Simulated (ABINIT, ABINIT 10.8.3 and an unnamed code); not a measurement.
**Do two plane-wave codes agree on K2NaAlH6 (Fm-3m)?**

At matched settings, how closely do two programs agree for K2NaAlH6 (Fm-3m)?

Program: ABINIT 10.8.3 and the unnamed code. Level of theory: LDA and many-body steps on it, plane waves. Results are calculated unless marked as measured.

Report form: the programs' logs are mostly left out.

## Step 1: The structure

The structure is cubic, space group Fm-3m (No. 225). Conventional cell: a = 8.028 Å, b = 8.028 Å, c = 8.028 Å, α = 90.00°, β = 90.00°, γ = 90.00°. K has 12 H at 2.85 Å nearest. Na has 6 H at 2.25 Å nearest. Nearest to Al lie 6 H at 1.76 Å. Nearest to H lie 1 Al at 1.76 Å and 1 Na at 2.25 Å and 4 H at 2.49 Å and 4 K at 2.85 Å. Farther neighbours are not listed.

The cell and positions are those that the Materials Project relaxed with its own functionals (PBE, PBE+U or r2SCAN), kept fixed.

## Step 2: Empty states on the mesh, 2×2×2 mesh, 250 bands

This step: ABINIT 10.8.3; DFT, LDA, plane waves, norm-conserving pseudopotentials.

The sums over transitions need many empty states on a uniform mesh; this step solves for them.

Contents of run.abi:

```
acell 3*1.0 Angstrom
rprim 
  0.000000000000 4.014033150000 4.014033150000
  4.014033150000 0.000000000000 4.014033150000
  4.014033150000 4.014033150000 0.000000000000
ntypat 4
znucl 19 11 13 1
natom 10
typat 1 1 2 3 4 4 4 4 4 4
xred 
  0.250000000000 0.250000000000 0.250000000000
  0.750000000000 0.750000000000 0.750000000000
  0.500000000000 0.500000000000 0.500000000000
  0.000000000000 0.000000000000 0.000000000000
  0.219525020000 0.780474980000 0.219525020000
  0.219525020000 0.780474980000 0.780474980000
  0.780474980000 0.219525020000 0.780474980000
  0.780474980000 0.219525020000 0.219525020000
  0.780474980000 0.780474980000 0.219525020000
  0.219525020000 0.219525020000 0.780474980000
pp_dirpath "pseudos"
pseudos "K.upf, Na.upf, Al.upf, H.upf"
ecut 38
ngkpt 2 2 2
nshiftk 1
shiftk 0 0 0
kptopt 1
chksymbreak 0
iscf -2
irdden 1
istwfk *1
nband 250
nbdbuf 22
tolwfr 1e-09
nstep 60
prtvol 0
indata_prefix "in"
outdata_prefix "out"
tmpdata_prefix "tmp"
```

On the command line:

```console
OMP_NUM_THREADS=1 mpirun -n 4 abinit run.abi > log
```

Numbers from this step:

```
gap                                                           : 2.023 eV
k of the valence top                                          : 0.5, 0.5, 0
k of the conduction bottom                                    : 0, 0, 0
least direct gap                                              : 2.510 eV
k points computed                                             : 3
lowest point of the top converged band, above the valence top : 72.1956 eV
```

On this mesh the gap is 2.023 eV.

The density comes from a self-consistent run that is not shown.

## Step 3: Screening, 2×2×2 mesh, 103 bands, screening to 114.3 eV

The RPA dielectric matrix is built and inverted for each q.

This step: RPA screening on LDA, plane waves, norm-conserving pseudopotentials.

Changes to run.abi since step 2:

```diff
@@ -28,10 +28,11 @@
 chksymbreak 0
-iscf -2
-irdden 1
 istwfk *1
-nband 250
-nbdbuf 22
-tolwfr 1e-09
-nstep 60
-prtvol 0
+occopt 1
+irdwfk 1
+optdriver 3
+nband 103
+ecuteps 4.2
+inclvkb 2
+awtr 1
+symchi 1
 indata_prefix "in"
```

This step gave:

```yaml
eps_infinity_with_local_fields_on_this_mesh_along_the_program_s_q_direction: 3.772
the_same_without_local_fields: 4.313
plasma_frequency: 19.59 eV
plane_waves_in_the_screening_matrix: 339
```

Local fields lower ε∞ by 13 %. On a Γ-centred mesh this coarse the value itself is usually too large, while a short band sum pulls it down.

## Step 4: ABINIT, norm-conserving, Godby-Needs plasmon pole

The self-energy is evaluated for the states that the input lists, and the levels follow from it, in one-shot runs by the linearised quasiparticle equation.

This step: G0W0 on LDA, plane waves, norm-conserving pseudopotentials.

Changes to run.abi since step 3:

```diff
@@ -31,8 +31,17 @@
 irdwfk 1
-optdriver 3
+optdriver 4
 nband 103
+gwcalctyp 0
+ecutsigx 38
+symsigma 1
+nkptgw 2
+kptgw 
+  0.5000000000 0.5000000000 0.0000000000
+  0.0000000000 0.0000000000 0.0000000000
+bdgw 
+  17 21
+  17 22
 ecuteps 4.2
-inclvkb 2
-awtr 1
-symchi 1
+irdscr 1
+ppmodel 1
 indata_prefix "in"
```

This step gave:

| Quantity | Value |
| --- | --- |
| G0W0 gap on the points computed | 4.179 eV |
| starting gap on the mesh | 2.023 eV |
| k of the valence top | 0.5, 0.5, 0 |
| k of the conduction bottom | 0, 0, 0 |
| Z at the valence top | 0.8 |
| Z at the conduction bottom | 0.832 |
| least direct G0W0 gap on the computed points | 4.628 eV |

The gap on the mesh goes from 2.02 eV to 4.18 eV, a correction of +2.16 eV.

## Step 5: Screening, 2×2×2 mesh, 103 bands, screening to 114.3 eV

This step: RPA screening on LDA, plane waves, norm-conserving pseudopotentials.

Changes to run.abi since step 4:

```diff
@@ -31,17 +31,14 @@
 irdwfk 1
-optdriver 4
+optdriver 3
 nband 103
-gwcalctyp 0
-ecutsigx 38
-symsigma 1
-nkptgw 2
-kptgw 
-  0.5000000000 0.5000000000 0.0000000000
-  0.0000000000 0.0000000000 0.0000000000
-bdgw 
-  17 21
-  17 22
 ecuteps 4.2
-irdscr 1
-ppmodel 1
+inclvkb 2
+awtr 1
+symchi 1
+gwcalctyp 2
+nfreqre 16
+freqremax 40 eV
+nfreqim 8
+spmeth 1
+nomegasf 120
 indata_prefix "in"
```

This step gave:

```yaml
eps_infinity_with_local_fields_on_this_mesh_along_the_program_s_q_direction: 3.784
the_same_without_local_fields: 4.329
plasma_frequency: 19.59 eV
plane_waves_in_the_screening_matrix: 339
```

## Step 6: ABINIT, norm-conserving, contour deformation

This step: G0W0 on LDA, plane waves, norm-conserving pseudopotentials.

Changes to run.abi since step 5:

```diff
@@ -31,14 +31,16 @@
 irdwfk 1
-optdriver 3
+optdriver 4
 nband 103
+gwcalctyp 2
+ecutsigx 38
+symsigma 1
+nkptgw 2
+kptgw 
+  0.5000000000 0.5000000000 0.0000000000
+  0.0000000000 0.0000000000 0.0000000000
+bdgw 
+  17 21
+  17 22
 ecuteps 4.2
-inclvkb 2
-awtr 1
-symchi 1
-gwcalctyp 2
-nfreqre 16
-freqremax 40 eV
-nfreqim 8
-spmeth 1
-nomegasf 120
+irdscr 1
 indata_prefix "in"
```

Numbers from this step:

| Property | Result |
| --- | --- |
| G0W0 gap on the points computed | 4.145 eV |
| starting gap on the mesh | 2.023 eV |
| k of the valence top | 0.5, 0.5, 0 |
| k of the conduction bottom | 0, 0, 0 |
| Z at the valence top | 0.783 |
| Z at the conduction bottom | 0.822 |
| least direct G0W0 gap on the computed points | 4.588 eV |

Against G0W0 in ABINIT (2×2×2 mesh, 103 bands, screening to 114.3 eV, Godby-Needs plasmon pole), the gap moves by −0.034 eV.

## Step 7: unnamed code, norm-conserving, Godby-Needs plasmon pole

This step: unnamed code; G0W0 on LDA, plane waves, norm-conserving pseudopotentials.

Now the one-shot GW correction: screening in the RPA, then the self-energy of the levels asked for.

Contents of input.yaml:

```yaml
crystal:
  lattice:
    - [0.0, 4.01403315, 4.01403315]
    - [4.01403315, 0.0, 4.01403315]
    - [4.01403315, 4.01403315, 0.0]
  atoms:
    - { symbol: K, position: [0.25, 0.25, 0.25] }
    - { symbol: K, position: [0.75, 0.75, 0.75] }
    - { symbol: Na, position: [0.5, 0.5, 0.5] }
    - { symbol: Al, position: [0.0, 0.0, 0.0] }
    - { symbol: H, position: [0.21952502, 0.78047498, 0.21952502] }
    - { symbol: H, position: [0.21952502, 0.78047498, 0.78047498] }
    - { symbol: H, position: [0.78047498, 0.21952502, 0.78047498] }
    - { symbol: H, position: [0.78047498, 0.21952502, 0.21952502] }
    - { symbol: H, position: [0.78047498, 0.78047498, 0.21952502] }
    - { symbol: H, position: [0.21952502, 0.21952502, 0.78047498] }
kpoints:
  mp_grid: { grid: [2, 2, 2] }
hamiltonian:
  xc: lda
  pseudopotentials: { kind: nc, accuracy: standard }
scf:
  occupations: { method: fixed }
gw:
  n_empty_bands: 85
  ecut_chi: 114.29
  qp_bands: [v2, c2]
  qp_kpoints: [[0.5, 0.5, 0.0], [0.0, 0.0, 0.0]]
  screening: { model: godby_needs }
  pair_densities: pseudo
  plasmon_pole_fit_frequency: 19.5894
basis:
  ecutwfc: 1034.03
```

On the command line:

```console
dft run input.yaml --threads 4 --pin off --max-ram 7372MiB --backend cpu --events-out ev --progress --plain --runs-dir out
```

Elapsed: 4.1 s, on 4 threads; peak memory 0.64 GiB.

This step gave:

```
G0W0 gap on the points computed : 4.194 eV
starting gap on the mesh        : 1.994 eV
Z at the valence top            : 0.7878
Z at the conduction bottom      : 0.8197
k of the valence top            : 0, -0.5, -0.5
k of the conduction bottom      : 0, 0, 0
gap by the linearised equation  : 4.214 eV
```

Against G0W0 in ABINIT (2×2×2 mesh, 103 bands, screening to 114.3 eV, Godby-Needs plasmon pole), the gap moves by +0.015 eV.

## Step 8: unnamed code, PAW, contour deformation

This step: G0W0 on LDA, plane waves, PAW.

Changes to input.yaml since step 7:

```diff
@@ -20,3 +20,2 @@
   xc: lda
-  pseudopotentials: { kind: nc, accuracy: standard }
 scf:
@@ -28,6 +27,2 @@
   qp_kpoints: [[0.5, 0.5, 0.0], [0.0, 0.0, 0.0]]
-  screening: { model: godby_needs }
-  pair_densities: pseudo
-  plasmon_pole_fit_frequency: 19.5894
-basis:
-  ecutwfc: 1034.03
+  screening: { model: contour_deformation }
```

Run time: 1.8 s. Hardware: 4 threads; peak memory 0.38 GiB; 5.7 s of CPU time.

Numbers from this step:

```
G0W0 gap on the points computed : 4.309 eV
starting gap on the mesh        : 2.001 eV
Z at the valence top            : 0.7697
Z at the conduction bottom      : 0.8067
k of the valence top            : 0, -0.5, -0.5
k of the conduction bottom      : 0, 0, 0
gap by the linearised equation  : 4.347 eV
```

Against G0W0 in ABINIT (2×2×2 mesh, 103 bands, screening to 114.3 eV, contour deformation), the gap moves by +0.164 eV.

## Step 9: unnamed code, norm-conserving, contour deformation

This step: G0W0 on LDA, plane waves, norm-conserving pseudopotentials.

Changes to input.yaml since step 8:

```diff
@@ -20,2 +20,3 @@
   xc: lda
+  pseudopotentials: { kind: nc, accuracy: standard }
 scf:
@@ -28 +29,4 @@
   screening: { model: contour_deformation }
+  pair_densities: pseudo
+basis:
+  ecutwfc: 1034.03
```

Elapsed: 3.8 s, on 4 threads; peak memory 0.64 GiB; 14 s of CPU time.

Numbers from this step:

```yaml
g0w0_gap_on_the_points_computed: 4.160 eV
starting_gap_on_the_mesh: 1.994 eV
k_of_the_valence_top: 0, -0.5, -0.5
k_of_the_conduction_bottom: 0, 0, 0
gap_by_the_linearised_equation: 4.194 eV
```

Against G0W0 in ABINIT (2×2×2 mesh, 103 bands, screening to 114.3 eV, contour deformation), the gap moves by +0.015 eV.

## Step 10: The runs together

Times are wall times on the hardware named with each run, good to a factor of about two.

| run | mesh | bands | screening cutoff (eV) | DFT gap (eV) | gap on the mesh (eV) | direct (eV) | ε∞ used | time |
| --- | --- | --- | --- | --- | --- | --- | --- | --- |
| ABINIT, norm-conserving, Godby-Needs plasmon pole | 2×2×2 | 103 | 114.3 | 2.023 | 4.179 | 4.628 | 3.77 | - |
| ABINIT, norm-conserving, contour deformation | 2×2×2 | 103 | 114.3 | 2.023 | 4.145 | 4.588 | 3.78 | - |
| unnamed code, norm-conserving, Godby-Needs plasmon pole | 2×2×2 | 103 | 114.29 | 1.994 | 4.194 | - | 3.80 | 4.1 s |
| unnamed code, PAW, contour deformation | 2×2×2 | 103 | 114.29 | 2.001 | 4.309 | - | 3.80 | 1.8 s |
| unnamed code, norm-conserving, contour deformation | 2×2×2 | 103 | 114.29 | 1.994 | 4.160 | - | 3.80 | 3.8 s |

## Step 11: Outcome

* ABINIT, norm-conserving, Godby-Needs plasmon pole: 4.179 eV
* ABINIT, norm-conserving, contour deformation: 4.145 eV
* the unnamed code, norm-conserving, Godby-Needs plasmon pole: 4.194 eV
* the unnamed code, PAW, contour deformation: 4.309 eV
* the unnamed code, norm-conserving, contour deformation: 4.160 eV
* known limits: not at the basis limit; coarse k mesh

What this shows: unnamed code, norm-conserving, Godby-Needs plasmon pole lies +0.015 eV from ABINIT, norm-conserving, Godby-Needs plasmon pole; the starts differ by −0.029 eV and the shifts by +0.045 eV. The unnamed code solves the quasiparticle equation for its root while ABINIT linearises it; linearised, the unnamed code gives 4.214 eV, +0.035 eV from ABINIT. The unnamed code, PAW, contour deformation lies +0.164 eV from ABINIT, norm-conserving, contour deformation; the starts differ by −0.022 eV and the shifts by +0.186 eV. The unnamed code solves the quasiparticle equation for its root while ABINIT linearises it; linearised, the unnamed code gives 4.347 eV, +0.202 eV from ABINIT. The unnamed code, norm-conserving, contour deformation lies +0.015 eV from ABINIT, norm-conserving, contour deformation; the starts differ by −0.029 eV and the shifts by +0.044 eV. The unnamed code solves the quasiparticle equation for its root while ABINIT linearises it; linearised, the unnamed code gives 4.194 eV, +0.049 eV from ABINIT. Rows with PAW differ in potentials and in the treatment of core-valence exchange; only pairs with norm-conserving files and the same frequency model test the programs themselves. The unnamed code builds its density on the GW mesh itself and its time holds the whole chain; ABINIT read a density from a denser mesh. Bands and cutoff are finite, so the gap is not at the basis limit. The miss can reach some tenths of an eV and take either sign; the mesh is an error of its own. In the G0W0 runs levels were corrected at 2 k points alone, so a gap called «on the mesh» is the least over those, and an edge elsewhere would be missed. The 2×2×2 mesh is coarse for this cell (its supercell is 11 Å along the shortest edge). The RPA ε∞ on it, from the LDA start, is 3.80; such meshes misread the long-range screening, most where the gap is narrow.

[Paths, hosts, dates, memory and timing lines, banners, echoed tables and standing remarks are left out of the program output.]

[Logs are printed without paths, hosts, clocks, repeated set-up lines and the standing remarks that a program may print on its own settings, such as how far it seeks lower states.]

[Runs of the session that timed out or met a known fault of the program may be left out.]

[Hosts, paths, dates, database ids (printed as entryN), source tags and the programs' standing remarks are cut or masked in the printed files.]

[G0W0 gaps are taken among the corrected bands and points alone; a level outside them can change the order at an edge.]

[Where the unnamed code stands beside ABINIT at settings called matched, ABINIT's density can come from a denser mesh and the files from another edition; pairs whose starting gaps differed by over 0.03 eV were left out, so agreement reads better than it is.]
